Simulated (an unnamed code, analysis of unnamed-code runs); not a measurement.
# The self-interstitial K_i (6-fold void) in K2TiF6 (P-3m1) at charge −1, part 2 of 2

How does the lattice of K2TiF6 (P-3m1) respond to K_i (6-fold void) at charge −1, and which states lie at the filling edge? The model is a cell of 54 host atoms with 1 K put in.

unnamed code; plane-wave PAW DFT, r2SCAN; relaxation and single points of a defect supercell at fixed charge in a uniform background.

So far: The structure; Relaxing the atoms, r2SCAN.

In doubt: warnings of the run leave room for a lower electronic state (step 2), so energies may not be the lowest and differences between runs may mislead.

### 2. Relaxing the atoms, r2SCAN (continued)

Level of this step: plane-wave PAW DFT, r2SCAN; relaxation of all atoms of a defect supercell at fixed charge in a uniform background; PAW set soft_1 (unnamed code).

The steps of the relaxation:

| step | energy less that of the first step (eV) | largest force component (eV/Å) |
| --- | --- | --- |
| 1 | 0.0000 | 4.6342 |
| 2 | -4.3612 | 3.0081 |
| 3 | -5.7030 | 1.5537 |
| 4 | -5.9029 | 1.3779 |
| 5 | -6.1567 | 0.3770 |
| 6 | -6.2297 | 0.1597 |
| 7 | -6.2825 | 0.2908 |
| 8 | -6.3300 | 0.3201 |
| 9 | -6.3615 | 0.2164 |
| 10 | -6.3911 | 0.0870 |
| 11 | -6.3961 | 0.0344 |
| 12 | -6.3964 | 0.0454 |
| 13 | -6.3970 | 0.0035 |
| 14 | -6.3970 | 0.0035 |

The atoms that moved most (Å, from the sites as typed, ahead of the random displacement, the mean shift of all atoms taken out):

| atom | dx | dy | dz | length |
| --- | --- | --- | --- | --- |
| K55 | -0.581 | 0.872 | -0.005 | 1.048 |
| F13 | -0.299 | -0.122 | 0.802 | 0.864 |
| F19 | 0.260 | 0.183 | -0.750 | 0.815 |
| F51 | 0.147 | -0.462 | 0.311 | 0.576 |
| F37 | 0.353 | -0.338 | -0.274 | 0.561 |
| Ti34 | 0.001 | -0.105 | 0.473 | 0.485 |
| Ti7 | 0.108 | -0.060 | -0.467 | 0.483 |
| K4 | -0.397 | 0.139 | -0.188 | 0.460 |

The largest force component ends at 0.0035 eV/Å, within the tolerance of 0.01 eV/Å. The energy fell by 6.40 eV, counted from the randomly displaced start.

Neighbours of K55 at the end:

| atom | distance (Å) |
| --- | --- |
| F13 | 2.334 |
| F19 | 2.340 |
| F24 | 2.407 |
| F10 | 2.421 |
| F18 | 2.618 |
| F25 | 2.640 |
| Ti7 | 2.997 |
| Ti34 | 3.004 |
| K4 | 3.027 |

### 3. Single point

This run also reports how far each state near the gap is spread, and the spin density at the nuclei.

qm1_M2.point/input.yaml

```yaml
crystal:
  checkpoint: "../qm1_M2.relax_smeared.run"
  host: checkpoint
total_charge: -1
basis:
  ecutwfc: 500
  xc_grid: 2
hamiltonian:
  xc: r2scan
  pseudopotentials: { kind: paw, paw: { folder: soft_1 } }
kpoints:
  mp_grid: { grid: [1, 1, 1] }
magnetization:
  spin_polarized: true
  initial_magnetization: 2
  spin_locking: { lock_magnetization: hard }
scf:
  occupations: { method: fermi_dirac, width: 0.01 }
  max_iter: 80
output:
  forces: true
  eigenvalues: true
  charged_corrections:
    epsilon: [2.35, 2.35, 2.3]
    static_epsilon: [9.48, 9.48, 10.72]
    defect_position: [0.0, 1.0, 0.25]
  eigenstates: { localisation: true }
  populations: true
  efg: {}
  band_densities: [{ bands: [v1, v1] }, { bands: [c1, c1] }]
  write_density: true
  write_potential: true
  volumetric_format: npy
  elf: true
checkpoint:
  read: "../qm1_M2.relax_smeared.run"
  write: "../qm1_M2.point.run"
  compress: false
  write_wavefunctions: false
  write_every: 100000
```

Run with:

```sh
$ dft run input.yaml --threads 4 --pin off --max-ram 11304MiB --backend cpu --events-out ev --progress --plain --runs-dir out
```

Numbers of over 12 decimals in the logs are rounded to 6 here.

Log:

```text
[...]
crystal.checkpoint: the structure is that of <dir>, a `relax` run, at its step 14: its result, under r2scan at a charge of -1 e; 55 atoms read, 0 with a starting moment; crystal.structure_sha256 for this input is
[...]
Crystal: 55 atoms, lattice volume = 777.746 Å³
Basis set: ecut = 500 eV, 19761 PW (Γ), exchange–correlation on 150×150×144 points (8 copies of the dense FFT grid, shifted against one another)
Bands: 277, of which v1, the nominal top of the filled ones, is band 221 counted from 1 (220 counted from 0)
Symmetry: 1 space group operations
[...]
k-points: 1
[...]
Stability of the state it starts from, as read at its close in the collinear treatment: not read, because the mixer in use, unlike msr1, does not test its closes by its own steps (another_mixer); its run was given moments
Starting moments: Σ|m| = 2 μB on 55 of 55 sites; this step starts from the density that it was given
[...]
SCF iter   1: F=—  HF=-64308.101582 eV  |F-HF|=—  |Δ(HF+E_count)|=         —  Δρ=6.98e-7 (↑6.98e-7 ↓6.37e-8)  dr2=7.37e-9  dr2_τ=8.84e-11  dr2_m=8.05e-10  M=2.000 μB ∫|m|=2.203 μB  β_m=1.20  ethr=5.27e-12  ⟨swp⟩=4.0  Hψ=1384  notcnv=0
[...]
SCF iter   3: F=-64308.101582 eV  HF=-64308.101582 eV  |F-HF|=7.16e-9  |Δ(HF+E_count)|=  6.69e-10  Δρ=8.55e-7 (↑8.55e-7 ↓8.78e-8)  dr2=9.04e-9  dr2_τ=1.48e-10  dr2_m=1.40e-9  M=2.000 μB ∫|m|=2.203 μB  ethr=1.67e-12  ⟨swp⟩=4.5  Hψ=2490  notcnv=0
SCF 1 converged in 3 iterations: F = -64308.101582 eV  dr2 = 9.04e-9
[...]
this state was not tested for a lower state beside it, because the mixer in use, unlike msr1, does not test its closes by its own steps (another_mixer; see scf.mixing.algorithm and scf.lower_state_search)
SCF converged after 3 iterations
Magnetization: 2.0000 μB (222.0000 up, 220.0000 down)
Absolute magnetization: 2.1970 μB (∫|ρ↑−ρ↓|, with the PAW one-centre terms)
[...]
Per-site moments (μB) at R_I (Å): [(0.00015279, 1.126759), (0.000191411, 1.075886), (0.000172615, 1.142012), [... 52 left out ...]
Free energy (F): -64308.101582 eV
[...]
Internal energy: -64308.089239 eV  (E = F + TS)
E sigma→0 (E₀):  -64308.095410 eV
Entropy (-TS):   -0.012343 eV (-0.224 meV/atom)
Fermi energy:    6.923114 (↑ 6.923114, ↓ 4.617927) eV
[...]
--- Forces (eV/Å), atoms counted from 1 ---
  atom   1  K      0.00110163     0.00019323    -0.00048155
  atom   2  K     -0.00038517    -0.00084010     0.00014874
  [... 4 atoms left out ...]
  atom   7  Ti     0.00068246     0.00329903     0.00108106
  [... 2 atoms left out ...]
  atom  10  F      0.00014961     0.00094869     0.00092912
  [... 2 atoms left out ...]
  atom  13  F      0.00118953    -0.00063454    -0.00026231
  [... 4 atoms left out ...]
  atom  18  F      0.00052137    -0.00146574    -0.00025689
  atom  19  F     -0.00102553    -0.00087544    -0.00018255
  [... 4 atoms left out ...]
  atom  24  F     -0.00043741     0.00004759    -0.00034868
  atom  25  F      0.00096099    -0.00163429     0.00018114
  [... 8 atoms left out ...]
  atom  34  Ti    -0.00261293     0.00130430    -0.00006097
  [... 20 atoms left out ...]
  atom  55  K     -0.00123236     0.00143969     0.00093603
  max |Σ_I F_I| component: 9.04e-3 eV/Å
--- PAW observables at the nuclei: V_zz in 10²¹ V/m², potentials from the cell's mean, atoms counted from 1 ---
  atom   1  K  V_zz =    -0.670995   η = 0.9992   by run symmetry: allowed
            electrostatic potential = -2064.844808 V   contact ρ = 35041.324810 e/Å³   contact ρ_s (e/Å³): all electrons +0.010794, valence +0.010714
  [... 10 lines on atoms farther from the defect left out ...]
  atom   7  Ti V_zz =    +1.955001   η = 0.7055   by run symmetry: allowed
[...]
atom  10  F  V_zz =    +5.054906   η = 0.5295   by run symmetry: allowed
[...]
atom  13  F  V_zz =    +4.557211   η = 0.2525   by run symmetry: allowed
[...]
atom  18  F  V_zz =    +5.338923   η = 0.2629   by run symmetry: allowed
[...]
atom  19  F  V_zz =    +4.676041   η = 0.1946   by run symmetry: allowed
[...]
atom  24  F  V_zz =    +5.072733   η = 0.4575   by run symmetry: allowed
[...]
atom  25  F  V_zz =    +5.469562   η = 0.2031   by run symmetry: allowed
[...]
atom  34  Ti V_zz =    +1.818775   η = 0.9267   by run symmetry: allowed
[...]
atom  55  K  V_zz =    -5.980218   η = 0.2556   by run symmetry: allowed
[...]
F Makov-Payne    = n/a  (the rows are of the electrons' constant alone; dft place-levels tells what screens the charge)
[...]
--- Band table (eV) ---
[...]
--- Löwdin populations: 55 sites ---
  site symbol       q [e]    m [muB]
     0      K      8.1514     0.0008
     1      K      8.1434     0.0003
  [... 4 atoms left out ...]
     6     Ti     10.3920     0.4964
  [... 2 atoms left out ...]
     9      F      7.6394     0.0019
  [... 2 atoms left out ...]
    12      F      7.6246     0.0039
  [... 4 atoms left out ...]
    17      F      7.6133     0.0007
    18      F      7.6282     0.0035
  [... 4 atoms left out ...]
    23      F      7.6407     0.0020
    24      F      7.6107     0.0005
  [... 8 atoms left out ...]
    33     Ti     10.3917     0.4919
  [... 20 atoms left out ...]
    54      K      8.1352     0.0036
  spilling = 0.003038 (of n_electrons = 442.000000)
--- Band densities, each state counted as filled ---
  window                                       electrons  max residual (eV)  cut levels
  bands: [v1, v1]                    1.000000 + 1.000000             1.1e-6           0
  bands: [c1, c1]                    1.000000 + 1.000000             9.6e-7           0
```

The job ended after 26 s (4 threads of Arm Neoverse V2, shared host; peak memory 1.9 GiB).

From eigenstates.tsv, first k-point; energies on the run's zero. The participation number counts the atoms that a state is spread over, of 55; bands count from 0.

| spin | band | energy (eV) | occupation | participation | largest share on | share |
| --- | --- | --- | --- | --- | --- | --- |
| down | 214 | 1.600 | 1.00 | 7.0 | F52 | 0.23 |
| down | 215 | 1.660 | 1.00 | 9.4 | F37 | 0.17 |
| down | 216 | 1.676 | 1.00 | 11.0 | F37 | 0.14 |
| down | 217 | 1.709 | 1.00 | 10.0 | F25 | 0.13 |
| down | 218 | 1.772 | 1.00 | 11.1 | F25 | 0.14 |
| down | 219 | 1.843 | 1.00 | 8.3 | F24 | 0.17 |
| down | 220 | 7.394 | 0.00 | 3.2 | Ti36 | 0.49 |
| down | 221 | 7.416 | 0.00 | 4.3 | Ti9 | 0.41 |
| down | 222 | 7.426 | 0.00 | 4.8 | Ti36 | 0.33 |
| down | 223 | 7.451 | 0.00 | 3.7 | Ti35 | 0.46 |
| down | 224 | 7.460 | 0.00 | 4.0 | Ti8 | 0.43 |
| up | 216 | 1.671 | 1.00 | 11.1 | F40 | 0.15 |
| up | 217 | 1.701 | 1.00 | 9.6 | F10 | 0.14 |
| up | 218 | 1.755 | 1.00 | 10.4 | F25 | 0.16 |
| up | 219 | 1.842 | 1.00 | 7.8 | F24 | 0.18 |
| up | 220 | 6.707 | 1.00 | 3.4 | Ti7 | 0.38 |
| up | 221 | 6.911 | 0.78 | 6.3 | Ti35 | 0.21 |
| up | 222 | 6.942 | 0.13 | 9.3 | Ti35 | 0.14 |
| up | 223 | 6.946 | 0.09 | 6.2 | Ti9 | 0.21 |
| up | 224 | 7.004 | 0.00 | 6.1 | Ti34 | 0.26 |
| up | 225 | 7.012 | 0.00 | 6.5 | Ti35 | 0.24 |
| up | 226 | 7.242 | 0.00 | 3.5 | Ti36 | 0.45 |

Löwdin populations of the atoms near the centre, and their excess over far atoms of the same element, which can also hold differences between inequivalent host sites (the log counts sites from 0):

| atom | distance from the centre (Å) | electrons | excess |
| --- | --- | --- | --- |
| K55 | 1.05 | 8.135 | -0.018 |
| F25 | 1.85 | 7.611 | 0.049 |
| F18 | 1.88 | 7.613 | 0.052 |
| F10 | 2.17 | 7.639 | 0.078 |
| F24 | 2.23 | 7.641 | 0.079 |
| F19 | 2.67 | 7.628 | 0.067 |
| F13 | 2.72 | 7.625 | 0.063 |
| Ti7 | 2.77 | 10.392 | 0.072 |

The largest moments in the atoms' spheres: Ti7 0.35, Ti34 0.35, Ti35 0.18, Ti8 0.18, Ti36 0.17, Ti9 0.17 μB.

Isotropic hyperfine couplings from the contact spin densities (Fermi contact term with core polarisation, no dipolar part), the largest:

| atom | isotope | distance from the centre (Å) | contact spin density (e/Å³) | A (MHz) |
| --- | --- | --- | --- | --- |
| Ti34 | 47Ti | 2.78 | -0.358 | 6.7 |
| Ti7 | 47Ti | 2.77 | -0.353 | 6.6 |
| F25 | 19F | 1.85 | 0.0195 | 6.1 |
| F18 | 19F | 1.88 | 0.0185 | 5.8 |
| Ti8 | 47Ti | 6.11 | -0.289 | 5.4 |
| Ti35 | 47Ti | 6.11 | -0.287 | 5.4 |
| Ti9 | 47Ti | 6.06 | -0.275 | 5.1 |
| Ti36 | 47Ti | 6.07 | -0.274 | 5.1 |
| F52 | 19F | 3.82 | 0.0156 | 4.9 |
| F45 | 19F | 3.84 | 0.0152 | 4.7 |

Spin density in the bc plane at fractional x = 1.000, through the centre, with atoms of K and Ti and F within 0.45 Å of it.

Ten even steps from '_' (-0.01 e/Å³) to '@' (0.53 e/Å³), each cell a mean:
```
##..________________________________________________..**
++..________________________________________________::%%
--__________________________________________________--%%
..__________________________________________________..::
________________________________________________________
________________________________________________________
________________________________________________________
..____________________________________________________..
::__________________________________________________..++
++::..______________________________________________..##
##--..______________________________________________--**
@@--________________________________________________..==
**--__________________________________________________::
....____________________________________________________
________________________________________________________
________________________________________________________
________________________________________________________
________________________________________________________
________________________________________________________
________________________________________________________
________________________________________________________
________________________________________________________
::..__________________________________________________..
@@--__________________________________________________++
```
Columns run along b (9.9 Å), rows up along c (9.2 Å). Atoms in or near the plane, at fractional coordinates: K at (0.68, 0.35), K at (0.37, 0.13), Ti at (0.99, 0.95), F at (0.16, 0.47), F at (0.87, 0.11), K at (0.65, 0.85), K at (0.35, 0.66), Ti at (0.99, 0.55), F at (0.15, 0.85), F at (0.80, 0.61).

ELF in the bc plane at fractional x = 1.000, through the centre, with atoms of K and Ti and F within 0.45 Å of it. It is the smooth field of the valence electrons, not physical close to the nuclei.

Ten even steps from '_' (0.00) to '@' (0.87), each cell a mean:
```
####::..--==::__________________::==**++::________--%%##
%%##::**%%%%**::______________::##@@@@@@##::______::####
##--==%%%%@@%%==______________++@@@@%%@@@@==______..++%%
::..##%%##%%%%==______________**@@@@**@@@@++________..--
__::**%%@@@@##..__::::..______++@@@@@@@@@@==__________..
____::++##**::..++%%%%##==____::**@@@@%%++..____________
________..____++@@@@@@@@%%::____..::--::__::====--..____
..__________::%%@@%%##@@@@--____________::##@@%%##--....
++::________..##@@%%%%@@%%::____________**@@%%%%%%==::**
%%##::__::::..::##@@@@@@**..__________..**@@%%%%%%--++%%
##%%----##%%++..::++##++::______________--##@@%%**::####
%%##::**%%%%@@**..__..____________________::==++::..++%%
**--::%%%%%%@@##::________________--++**==..________..==
..__::##%%@@%%**..______________==%%@@@@@@##..__________
______::==****--______________..**@@@@%%@@@@++__________
__--++==::..__________________..##@@%%##@@@@**__________
==@@@@@@%%==____________________**@@@@@@@@@@==__________
##@@@@@@@@##::__..------..______::**%%@@%%==____________
**@@@@@@@@##..__++%%@@@@##--________::--::__..==**==..__
::**%%%%##--__--%%@@@@@@@@##______________::**%%@@%%++__
__..::::..____++@@@@##%%@@%%..____________++%%%%##%%%%::
______________==@@@@@@@@@@##______________++%%%%##%%##::
--..__________::##@@@@@@%%==______________--##%%%%##--::
%%++____________..==++==::__________________::++==::==##
```
Columns run along b (9.9 Å), rows up along c (9.2 Å). Atoms in or near the plane, at fractional coordinates: K at (0.68, 0.35), K at (0.37, 0.13), Ti at (0.99, 0.95), F at (0.16, 0.47), F at (0.87, 0.11), K at (0.65, 0.85), K at (0.35, 0.66), Ti at (0.99, 0.55), F at (0.15, 0.85), F at (0.80, 0.61).

Electrostatic potential energy in the bc plane at fractional x = 1.000, through the centre, with atoms of K and Ti and F within 0.45 Å of it. With pseudopotentials it is smooth inside the atoms' cores, unlike the true potential.

Values in eV, 13 rows by 16 columns, each cell a mean:
```
-37 -10   3   9  10   9   9   9   8   2  -5   1   8   7 -12 -38
-20 -11 -33 -11  10  10  10   9   6 -18 -37 -23   4   8  -1 -21
  6   3 -15  -1   8   5   6   8   6 -12 -31 -16   6  10   9   6
  7   9  10   8  -5 -27 -20   3   8   6   3   6   8   9   9   7
-14   1   8   7 -12 -37 -30   1   9  10  10  10 -14 -26   0 -11
-37 -13   4   5   4  -6  -2   7  10  10  10  10  -8 -18 -10 -36
-27  -6 -25 -23   8   9   9  10  10   8   6   5   8   8  -1 -25
  3   5  -6  -5  10  11  11  11   9   2 -21 -24  -2   8   8   4
  3  -6  -1   7   9  10  10  10   8  -3 -33 -36  -9   8  10   8
 -8 -32 -20   3   6   4   3   7   8   5  -6  -8   4   9  10   8
  0 -14  -6   4   0 -23 -29  -5   7   9   9   9   9  -5  -3   8
  4   5   6   6  -2 -31 -36 -10   8  10  11  11   7 -29 -29   4
-18   0   8   8   6  -3  -6   4   8   9   9   9  10   1  -6 -19
```
Columns run along b (9.9 Å; values clipped at the 3rd and 97th percentile), rows up along c (9.2 Å). Atoms in or near the plane, at fractional coordinates: K at (0.68, 0.35), K at (0.37, 0.13), Ti at (0.99, 0.95), F at (0.16, 0.47), F at (0.87, 0.11), K at (0.65, 0.85), K at (0.35, 0.66), Ti at (0.99, 0.55), F at (0.15, 0.85), F at (0.80, 0.61).

From the caveats of place-levels on the r2SCAN run of this state at the zone centre alone, each cut to its opening words:

- charge −1 (2 μB): it parts from the run at its places by a charge that spreads by about 3.7 Å along one vector (1.6 Å or more is wide), by its potential at epsilon [2.35, 2.35, [...]
- charge −1 (2 μB): its only k-point is the zone centre, where a defect's energies can be off by tenths of an eV or more
- charge −1 (2 μB): 2 of its atoms bear a moment where their sites in the host bear none, a quarter or more of an element's: the host was run without spin, so run it with spin
- charge −1 (2 μB): its displacements don't fall off away from the defect: farther atoms stand 0.089 Å off the host's places
- charge −1 (2 μB): flagged: stability check not made

### 4. Summary of results

```yaml
charge: −1
total_moment: 2.00 μB, locked in the input
energy_gained_in_the_first_finished_relaxation_of_this_state_as_set_up: 6.40 eV, from the start as set up
largest_displacement_from_the_places_given_at_the_start: 1.05 Å
neighbours_of_k55: F 2.33, F 2.34, F 2.41, F 2.42, F 2.62, F 2.64 Å
states_at_the_filling_edge: filled in part
largest_moment_in_an_atom_s_sphere: 0.35 μB on Ti7; 1 other comes within a tenth of that
```

At charge −1 the cell relaxes by 6.40 eV from its start (a figure that depends in part on that start) in its first finished relaxation; after the last one (r2SCAN) atoms stand up to 1.05 Å from the places given at the start. place-levels (r2SCAN) holds charge −1 at 2 μB (lowest) and 0 μB (0.09 eV over the lowest), and puts (0/−1) at 5.36 eV above the valence top, with a gap of 5.47 eV. The energy fell by 6.397 eV from the randomly displaced start; against the sites as typed, K55 ends farthest off, by 1.05 Å, once the mean shift is taken out. K55 ends 1.05 Å from where it was put, so the defect's name tells the start alone. Against a neutral run at the same places, place-levels reads the difference in charge as wide (3.68 Å where it is widest against the cell, wide from 1.59 Å); the carrier so read can be that of either run. Under r2SCAN at the zone centre alone, some levels at the filling edge are filled in part, under a smearing of 0.01 eV. Limits: sampling at the zone centre alone can move energies of charged and open-shell states by tenths of an eV or more in cells of this size; r2SCAN makes the gap too small and tends to spread out bound carriers.

[Logs are printed without paths, hosts, clocks, repeated set-up lines and the standing remarks that a program may print on its own settings, such as how far it seeks lower states.]

[Hosts, paths, dates, database ids (printed as entryN), source tags and the programs' standing remarks are cut or masked in the printed files.]

[A defect's name tells the site on which it was built; relaxed atoms can leave that site.]

[For some hosts the program warned that the k-mesh of the response run may be too coarse for force constants and the static dielectric constant; such warnings are not shown here.]
